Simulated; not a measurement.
# Quasiparticle gap of Te2Mo (layers cut from the bulk crystal), part 2 of 3

Wanted: the gap of Te2Mo (layers cut from the bulk crystal) with a many-body correction, and the time that it takes.

PBEsol, then G0W0 on it, plane waves, PAW. Known limits of the many-body steps: finite bands, screening cutoff and k mesh; no spin-orbit coupling in G0W0; screening cutoff under 40 eV in some runs.

So far. Step 2 (Relaxing the structure): The program's warnings for this run: band table not solved further; xc potential rough in thin density.

**3. The PBEsol band structure**

Levels along a band path and on the mesh show where this functional puts the band edges.

This step: DFT, PBEsol, plane waves, PAW; PAW set soft_1.

The cell differs from the one that the last finished run ended in (c 62.400 → 57.100 Å).

Contents of input.yaml:

```yaml
crystal:
  lattice:
    - [3.4375629515, 0.0, 0.0]
    - [-1.7187814758, 2.9770168431, 0.0]
    - [0.0, 0.0, 57.1]
  atoms:
    - { symbol: Te, position: [0.3333333333, 0.6666666667, 0.3514616188] }
    - { symbol: Mo, position: [0.6666666667, 0.3333333333, 0.3832417998] }
    - { symbol: Te, position: [0.3333333333, 0.6666666667, 0.415090619] }
    - { symbol: Te, position: [0.6666666667, 0.3333333333, 0.4682266718] }
    - { symbol: Mo, position: [0.3333333333, 0.6666666667, 0.5] }
    - { symbol: Te, position: [0.6666666667, 0.3333333333, 0.5317733282] }
    - { symbol: Te, position: [0.3333333333, 0.6666666667, 0.584909381] }
    - { symbol: Mo, position: [0.6666666667, 0.3333333333, 0.6167582002] }
    - { symbol: Te, position: [0.3333333333, 0.6666666667, 0.6485383812] }
  periodic: [true, true, false]
kpoints:
  mp_grid: { grid: [6, 6, 1] }
  band_path:
    path:
      - [0, 0, 0]
      - [0.5, 0, 0]
      - [0.3333333333333, 0.3333333333333, 0]
      - [0, 0, 0]
    npoints: 10
hamiltonian:
  xc: pbesol
  pseudopotentials: { kind: paw, paw: { folder: soft_1 }, xc_functional: pbe }
scf:
  occupations: { method: fermi_dirac, width: 0.02 }
  n_extra_bands: 7
output:
  eigenvalues: true
  forces: true
  stress: true
  write_density: true
  write_potential: true
  elf: true
  volumetric_format: npy
```

Started as:

```bash
$ dft run input.yaml --threads 2 --pin off --max-ram 73728MiB --backend cuda --events-out ev --progress --plain --runs-dir out --devices 1 --max-vram 13GiB
```

Numbers of over 12 decimals in the logs are rounded to 6 here.

What it wrote:

```text
[...]
GPUs: using 1 of 1 available (devices: 1).
[...]
GPU FFT provider: cuFFT
GPU libraries: cuBLAS 13.8.2, cuFFT 12.4.0, cuSOLVER 12.3.4
Crystal: 9 atoms, lattice volume = 584.343 Å³
Basis set: ecut = 420 eV, 11351 PW (Γ), exchange–correlation on 48×48×768 points (8 copies of the dense FFT grid, shifted against one another)
Bands: 76, of which v1, the nominal top of the filled ones, is band 69 counted from 1 (68 counted from 0)
Symmetry: 12 space group operations
[...]
k-points: 7 of 36 (time reversal used)
[...]
GPU buffer pool allocated for 221184 grid points (all kernels)
[...]
SCF iter   1: F=—  HF=-56106.556179 eV  |F-HF|=—  |Δ(HF+E_count)|=         —  Δρ=3.00e-2  dr2=6.94e0  ethr=3.10e-3  ⟨swp⟩=12.4  Hψ=3266  notcnv=0
[...]
SCF iter  14: F=-56104.481704 eV  HF=-56104.481704 eV  |F-HF|=1.27e-8  |Δ(HF+E_count)|=   8.86e-9  Δρ=9.96e-7  dr2=1.75e-8  ethr=7.25e-11  ⟨swp⟩=16.1  Hψ=5515  notcnv=0
SCF 1 converged in 14 iterations: F = -56104.481704 eV  dr2 = 1.75e-8
[...]
NSCF: frozen V_eff on 31 k-points
SCF converged after 14 iterations
Free energy (F): -56104.481704 eV
[...]
Internal energy: -56104.481704 eV  (E = F + TS)
E sigma→0 (E₀):  -56104.481704 eV
Fermi energy:    -4.254211 eV
[...]
--- Forces (eV/Å), atoms counted from 1 ---
  atom   1  Te     0.00000000     0.00000000    -0.11980190
  atom   2  Mo    -0.00000000    -0.00000000    -0.08795254
  atom   3  Te     0.00000000     0.00000000    -0.04552290
  atom   4  Te    -0.00000000    -0.00000000     0.00855523
  atom   5  Mo     0.00000000     0.00000000     0.00000000
  atom   6  Te    -0.00000000    -0.00000000    -0.00855523
  atom   7  Te     0.00000000     0.00000000     0.04552290
  atom   8  Mo    -0.00000000    -0.00000000     0.08795254
  atom   9  Te     0.00000000     0.00000000     0.11980190
  max |Σ_I F_I| component: 6.48e-17 eV/Å
--- 2D stress c σ (N/m, compression-positive) ---
        7.261099      -0.000000       0.000000
        0.000000       7.261099       0.000000
        0.000000       0.000000       0.000000
  P = ½ c Tr σ = 7.2611 N/m
--- Band table (eV; the first three rows and the last of 7) ---
  k-point 0: bands = [... 65 lower, -5.6279, -5.6279, -4.5824, -4.5794, -1.6242 (-1.6242°), -1.6242 (-1.6242°), -1.5589, -1.5589, ... 3 higher]
  k-point 1: bands = [... 65 lower, -5.6721, -5.6693, -5.1183, -4.9525, -2.7732, -2.6978, -2.5614, -2.4578, ... 3 higher]
  k-point 2: bands = [... 65 lower, -5.8661, -5.4889, -5.3651, -5.2858, -3.5175, -3.3228, -3.1211, -3.0433, ... 3 higher]
  k-point 6: bands = [... 65 lower, -6.6084, -5.0924, -4.9463, -4.7786, -3.6851, -3.5521, -3.5513, -3.5388, ... 3 higher]
  ° read free of the cell's end (the report's vacuum.weakly_bound_levels)
```

Elapsed: 8 s, on 1 × NVIDIA H100 80GB HBM3 (shared by 6 runs) with 2 threads of AMD EPYC 7R13 (Zen 3), shared host; peak memory 1.2 GiB.

Reading the cycles: dr2 is the Hartree energy of the density residual (eV), the measure of convergence; HF is the Harris–Foulkes estimate of the energy, which meets the free energy F at convergence.

Numbers from this step:

```yaml
filled_bands: 69
gap: 0.5329 eV
valence_top_at: k = (0.033, 0.033, 0.000)
conduction_bottom_at: k = (0.200, 0.200, 0.000)
least_direct_gap: 1.093 eV
cell_height: 57.10 Å
thickness_between_outer_atoms: 16.96 Å
ionisation_potential_top_face: 4.556 eV
electron_affinity_top_face: 4.023 eV
```

Over mesh and path the gap is 0.533 eV, from k = (0.033, 0.033, 0.000) to k = (0.200, 0.200, 0.000). The least direct gap found is 1.093 eV, at k = (0.333, 0.333, 0.000).

The electronic bands at the labelled points (eV, zero at the top of the highest nominally filled band):

```
  point  band 66  band 67  band 68  band 69  band 70  band 71  band 72  band 73
      Γ    -1.07    -1.07    -0.03    -0.02     2.93     2.93     3.00     3.00
halfway    -1.19    -1.16    -1.14    -1.05     1.12     1.30     1.55     1.79
      M    -1.19    -0.67    -0.44    -0.26     1.29     1.33     1.36     1.40
halfway    -1.89    -0.71    -0.53    -0.39     1.19     1.28     1.34     1.52
      K    -2.05    -0.54    -0.39    -0.22     0.87     1.00     1.00     1.02
halfway    -1.14    -0.96    -0.83    -0.76     0.65     0.93     1.30     1.56
      Γ    -1.07    -1.07    -0.03    -0.02     2.93     2.93     3.00     3.00
```

ELF in the ca plane at fractional y = 0.667, with atoms of Te and Mo within 0.2 Å of it. It is the smooth field of the valence electrons, not physical close to the nuclei.

Values, 5 rows by 16 columns, each cell a mean:
```
0.00 0.00 0.00 0.00 0.00 0.05 0.21 0.34 0.21 0.21 0.33 0.22 0.27 0.57 0.52 0.33
0.00 0.00 0.00 0.00 0.02 0.24 0.50 0.48 0.31 0.25 0.48 0.46 0.24 0.53 0.50 0.27
0.00 0.00 0.00 0.01 0.15 0.69 0.57 0.21 0.40 0.35 0.27 0.42 0.32 0.23 0.32 0.61
0.00 0.00 0.00 0.01 0.19 0.75 0.51 0.11 0.38 0.34 0.17 0.34 0.36 0.15 0.29 0.61
0.00 0.00 0.00 0.00 0.06 0.46 0.63 0.45 0.38 0.31 0.47 0.54 0.25 0.44 0.44 0.38
```
Columns run along c (16.0 Å, from fractional 0.23 to 0.51 of the cell), rows up along a (3.4 Å). Atoms in or near the plane, at fractional coordinates: Te at (0.35, 0.33), Te at (0.42, 0.33), Mo at (0.50, 0.33).

Electrostatic potential energy in the ca plane at fractional y = 0.667, with atoms of Te and Mo within 0.2 Å of it. With pseudopotentials it is smooth inside the atoms' cores, unlike the true potential.

Values in eV, 5 rows by 16 columns, each cell a mean:
```
  0   0   0   0   0   0  -2  -4 -10 -12  -4  -3  -2 -14 -11  -4
  0   0   0   0   0  -1  -6 -13  -8  -9 -11  -9  -2  -9  -9 -11
  0   0   0   0   0  -1 -21 -25 -12  -7 -26 -25  -3  -3 -10 -39
  0   0   0   0   0  -1 -22 -14 -14  -8 -20 -22  -3  -2 -12 -41
  0   0   0   0   0  -1 -12 -25  -8  -7 -22 -17  -2  -6  -8 -24
```
Columns run along c (16.0 Å, from fractional 0.23 to 0.51 of the cell; values clipped at the 3rd and 97th percentile), rows up along a (3.4 Å). Atoms in or near the plane, at fractional coordinates: Te at (0.35, 0.33), Te at (0.42, 0.33), Mo at (0.50, 0.33).

**4. G0W0 on the 6×6×1 mesh**

G0W0 replaces the xc potential by a self-energy built once from the orbitals of the start. Levels are corrected in the window of bands that the input names, at points of the mesh.

This step: G0W0 on PBEsol, plane waves, PAW; PAW set soft_1.

input.yaml, the sections that differ from step 3:

```yaml
kpoints:
  mp_grid: { grid: [6, 6, 1] }
scf:
  occupations: { method: fixed }
  convergence: { dr2_threshold: 1.0e-10 }
gw:
  n_empty_bands: 777
  ecut_chi: 70.0
  qp_bands: [v3, c3]
  qp_kpoints: band_edges
  screening: { model: contour_deformation }
# crystal, hamiltonian: as in step 3
# output: removed
```

What it wrote:

```text
GPUs: using 1 of 1 available (devices: 1).
[...]
GPU FFT provider: cuFFT
GPU libraries: cuBLAS 13.8.2, cuFFT 12.4.0, cuSOLVER 12.3.4
Crystal: 9 atoms, lattice volume = 584.343 Å³
Basis set: ecut = 420 eV, 11351 PW (Γ)
Bands: 83, of which v1, the nominal top of the filled ones, is band 69 counted from 1 (68 counted from 0)
Symmetry: 12 space group operations
[...]
k-points: 7 of 36 (time reversal used)
[...]
GPU buffer pool allocated for 221184 grid points (all kernels)
[...]
SCF iter   1: F=—  HF=-56106.545505 eV  |F-HF|=—  |Δ(HF+E_count)|=         —  Δρ=2.99e-2  dr2=6.87e0  ethr=3.10e-3  ⟨swp⟩=6.9  Hψ=2519  notcnv=0  defer=75
[...]
SCF iter  16: F=-56104.481677 eV  HF=-56104.481677 eV  |F-HF|=4.66e-10  |Δ(HF+E_count)|=  3.78e-10  Δρ=6.95e-8  dr2=4.86e-11  ethr=1.00e-12  ⟨swp⟩=23.9  Hψ=4098  notcnv=0
SCF 1 converged in 16 iterations: F = -56104.481677 eV  dr2 = 4.86e-11
[...]
the band table was solved once the SCF had ended and its energy, with any forces and stress, was formed, with the checks that follow a solve (3240 applications of the Hamiltonian). They found nothing against the state; the energy, forces and stress were not computed again (output.eigenvalues in the input reference)
[...]
G₀W₀ screening: q 1/7
[... further progress lines ...]
SCF converged after 16 iterations
Free energy (F): -56104.481677 eV
[...]
Internal energy: -56104.481677 eV  (E = F + TS)
E sigma→0 (E₀):  -56104.481677 eV
Fermi energy:    -4.579342 eV
[...]
--- Band table (eV; the first three rows and the last of 7) ---
  k-point 0: bands = [... 65 lower, -5.6278, -5.6278, -4.5823, -4.5793, -1.6241 (-1.6241°), -1.6241 (-1.6241°), -1.5588 (-1.5588°), -1.5588 (-1.5588°), ... 10 higher]
  k-point 1: bands = [... 65 lower, -5.6721, -5.6692, -5.1182, -4.9524, -2.7731, -2.6978, -2.5613, -2.4577, ... 10 higher]
  k-point 2: bands = [... 65 lower, -5.8660, -5.4888, -5.3651, -5.2858, -3.5174, -3.3227, -3.1210, -3.0433, ... 10 higher]
  k-point 6: bands = [... 65 lower, -6.6083, -5.0924, -4.9462, -4.7785, -3.6850, -3.5520, -3.5512, -3.5387, ... 10 higher]
  ° read free of the cell's end (the report's vacuum.weakly_bound_levels)
--- G₀W₀: contour deformation, 7 samples at zero and on the imaginary axis and 1 off it, 36 q-points, 777 empty bands' worth ---
  eigenvalues of the whole cell's RPA ε∞ on this k-mesh (on a slab, of 1 + 4πα/V) = 1.3255, 7.9407, 7.9407; static W/v taken at q = 0 is 0.222232
  gw.qp_kpoints: band_edges: 7 of 7 stored k-points solved, in 1 pass; an edge of the gap read off the rows below is read off those points alone
    ik  band        ε_KS         Σx   Σc(E_QP)       V_xc       Z   E_QP_lin       E_QP  E_QP is
     0    67     -5.6278   -19.9610     1.0033   -19.2633  0.7224    -5.3243    -5.3222  root
     0    68     -4.5823   -17.3752     0.6485   -16.8184  0.7484    -4.4907    -4.4905  root
     0    69     -4.5793   -18.4839     0.3883   -18.3326  0.7335    -4.3432    -4.3424  root
     0    70     -1.6241   -12.6974    -3.8761   -17.0357  0.7278    -1.1548    -1.1620  root
     0    71     -1.6241   -12.6974    -3.8761   -17.0357  0.7278    -1.1548    -1.1620  root
     0    72     -1.5588   -12.6912    -3.9213   -17.0643  0.7209    -1.1002    -1.1070  root
     1    67     -5.6692   -17.5284     1.1719   -16.4125  0.7203    -5.6134    -5.6132  root
     1    68     -5.1182   -18.1278     0.7660   -17.5320  0.7329    -4.9485    -4.9480  root
     1    69     -4.9524   -16.9884     0.8774   -16.1480  0.7510    -4.9154    -4.9153  root
     1    70     -2.7731   -12.9467    -3.7700   -17.1838  0.7227    -2.2977    -2.3061  root
     1    71     -2.6978   -12.8233    -3.7933   -17.1015  0.7211    -2.2029    -2.2129  root
     1    72     -2.5613   -13.2457    -3.8588   -17.5985  0.7236    -2.0592    -2.0673  root
     2    67     -5.4888   -17.9174     1.2030   -16.7980  0.7293    -5.4055    -5.4053  root
     2    68     -5.3651   -18.1536     1.1053   -17.1597  0.7259    -5.2540    -5.2536  root
     2    69     -5.2858   -18.3219     1.0153   -17.4559  0.7284    -5.1370    -5.1365  root
     2    70     -3.5174   -14.1559    -3.7785   -18.4884  0.7208    -2.9536    -2.9635  root
     2    71     -3.3227   -13.9416    -3.8864   -18.3912  0.7160    -2.7477    -2.7595  root
     2    72     -3.1210   -14.5441    -3.7086   -18.8042  0.7172    -2.5589    -2.5695  root
     3    67     -5.2226   -16.4939     1.1104   -15.3338  0.7492    -5.2723    -5.2722  root
     3    68     -4.9961   -16.7080     1.0045   -15.6839  0.7471    -5.0158    -5.0158  root
     3    69     -4.8162   -16.9166     0.9027   -16.0425  0.7516    -4.7876    -4.7876  root
     3    70     -3.2618   -16.3156    -4.0370   -21.0509  0.7001    -2.5444    -2.5634  root
     3    71     -3.2267   -16.1811    -4.0440   -20.9203  0.6969    -2.5115    -2.5314  root
     3    72     -3.1955   -15.9982    -4.0749   -20.7553  0.6993    -2.4943    -2.5133  root
     4    67     -5.5162   -18.8289     1.1160   -17.9200  0.7118    -5.3102    -5.3091  root
     4    68     -5.3885   -18.9332     1.0503   -18.0953  0.7132    -5.1772    -5.1761  root
     4    69     -5.3133   -19.0588     0.9930   -18.3002  0.7171    -5.0801    -5.0788  root
     4    70     -3.9055   -13.4248    -3.2540   -17.1390  0.7357    -3.4402    -3.4453  root
     4    71     -3.6217   -13.4504    -3.4290   -17.3903  0.7311    -3.1035    -3.1109  root
     4    72     -3.2603   -13.4024    -3.6626   -17.5927  0.7267    -2.7232    -2.7328  root
     5    67     -5.3217   -17.4867     0.7943   -16.8486  0.7210    -5.1660    -5.1654  root
     5    68     -5.1786   -17.7514     0.7344   -17.1884  0.7184    -5.0079    -5.0072  root
     5    69     -5.0586   -17.9454     0.6637   -17.4889  0.7232    -4.8523    -4.8514  root
     5    70     -3.6145   -14.4640    -3.6185   -18.6382  0.7217    -3.0497    -3.0589  root
     5    71     -3.3691   -14.2859    -3.7212   -18.5647  0.7187    -2.8006    -2.8115  root
     5    72     -3.0612   -15.1271    -4.0782   -19.8164  0.7037    -2.4335    -2.4501  root
     6    67     -5.0924   -17.6388     0.5316   -17.3228  0.7170    -4.8778    -4.8768  root
     6    68     -4.9462   -17.8746     0.4206   -17.6887  0.7142    -4.7126    -4.7115  root
     6    69     -4.7785   -18.2486     0.2922   -18.2692  0.7164    -4.4674    -4.4658  root
     6    70     -3.6850   -12.9287    -3.4013   -16.7920  0.7424    -3.2178    -3.2230  root
     6    71     -3.5520   -15.3769    -3.8729   -19.8795  0.7137    -2.9092    -2.9223  root
     6    72     -3.5512   -15.3266    -3.8951   -19.8590  0.7070    -2.8993    -2.9140  root
```

Elapsed: 47 s, on 1 × NVIDIA H100 80GB HBM3 (shared by 6 runs) with 2 threads; peak memory 3.2 GiB.

This step gave:

```yaml
bands_summed: 846
plane_waves_in_the_screening_matrix: 803
q_points_in_the_mesh: 36
g0w0_gap_over_the_corrected_points: 0.8970 eV
k_of_the_valence_top: 0, 0, 0
k_of_the_conduction_bottom: 0.1667, 0.1667, 0
starting_gap_on_the_mesh: 0.6738 eV
z_at_the_valence_top: 0.7335
z_at_the_conduction_bottom: 0.7357
least_direct_g0w0_gap_over_the_corrected_points: 1.243 eV
```

Over all 7 irreducible mesh points the G0W0 gap is 0.897 eV, from k = Γ to k = (0.167, 0.167, 0.000). The PBEsol gap of this run on the mesh is 0.674 eV. The two states that bound the G0W0 gap lie that far apart at the start, so the correction of the gap is 0.897 − 0.674 = +0.223 eV.

Labels follow the order of the start: v1 is the top filled band, c1 the lowest empty one; levels that stay degenerate share a row, the window can cut a multiplet, doubted levels are not marked in this list, bands outside the window were not corrected, and the list may be a part of the corrected levels. Levels before and after the correction, in eV, zero at the valence-band top of each column:

```
           conduction bottom  valence top
Kohn-Sham               0.67         0.00
     G0W0               0.90         0.00
```

```
                        level  occupation  energy (eV)
Kohn-Sham                Γ v3           2       -1.048
Kohn-Sham                Γ v2           2       -0.003
Kohn-Sham                Γ v1           2        0.000
Kohn-Sham             Γ c1-c2           0        2.955
Kohn-Sham                Γ c3           0        3.021
Kohn-Sham  (0.167 0.167 0) v3           2       -0.937
Kohn-Sham  (0.167 0.167 0) v2           2       -0.809
Kohn-Sham  (0.167 0.167 0) v1           2       -0.734
Kohn-Sham  (0.167 0.167 0) c1           0        0.674
Kohn-Sham  (0.167 0.167 0) c2           0        0.958
Kohn-Sham  (0.167 0.167 0) c3           0        1.319
     G0W0                Γ v3           2       -0.980
     G0W0                Γ v2           2       -0.148
     G0W0                Γ v1           2        0.000
     G0W0             Γ c1-c2           0        3.180
     G0W0                Γ c3           0        3.235
     G0W0  (0.167 0.167 0) v3           2       -0.967
     G0W0  (0.167 0.167 0) v2           2       -0.834
     G0W0  (0.167 0.167 0) v1           2       -0.736
     G0W0  (0.167 0.167 0) c1           0        0.897
     G0W0  (0.167 0.167 0) c2           0        1.231
     G0W0  (0.167 0.167 0) c3           0        1.610
```

The parts of the quasiparticle energy for the two states that bound the G0W0 gap, in eV on the run's own scale (QP = start + Σx + Σc − Vxc, with Σc at the quasiparticle energy):

```
             edge                      k  band   start       Σx      Σc      Vxc      Z      QP
      valence top                      Γ    69  −4.579  −18.484   0.388  −18.333  0.734  −4.342
conduction bottom  (0.167, 0.167, 0.000)    70  −3.905  −13.425  −3.254  −17.139  0.736  −3.445
```

(Part 2 of 3 ends here.)

[Paths, hosts, dates, memory and timing lines, banners, echoed tables and standing remarks are left out of the program output.]

[Logs are printed without paths, hosts, clocks, repeated set-up lines and the standing remarks that a program may print on its own settings, such as how far it seeks lower states.]

[Runs of the session that timed out or met a known fault of the program may be left out.]

[Cells called generated may have been cut or substituted from an entry of the Crystallography Open Database or the Materials Project.]

[Hosts, paths, dates, database ids (printed as entryN), source tags and the programs' standing remarks are cut or masked in the printed files.]
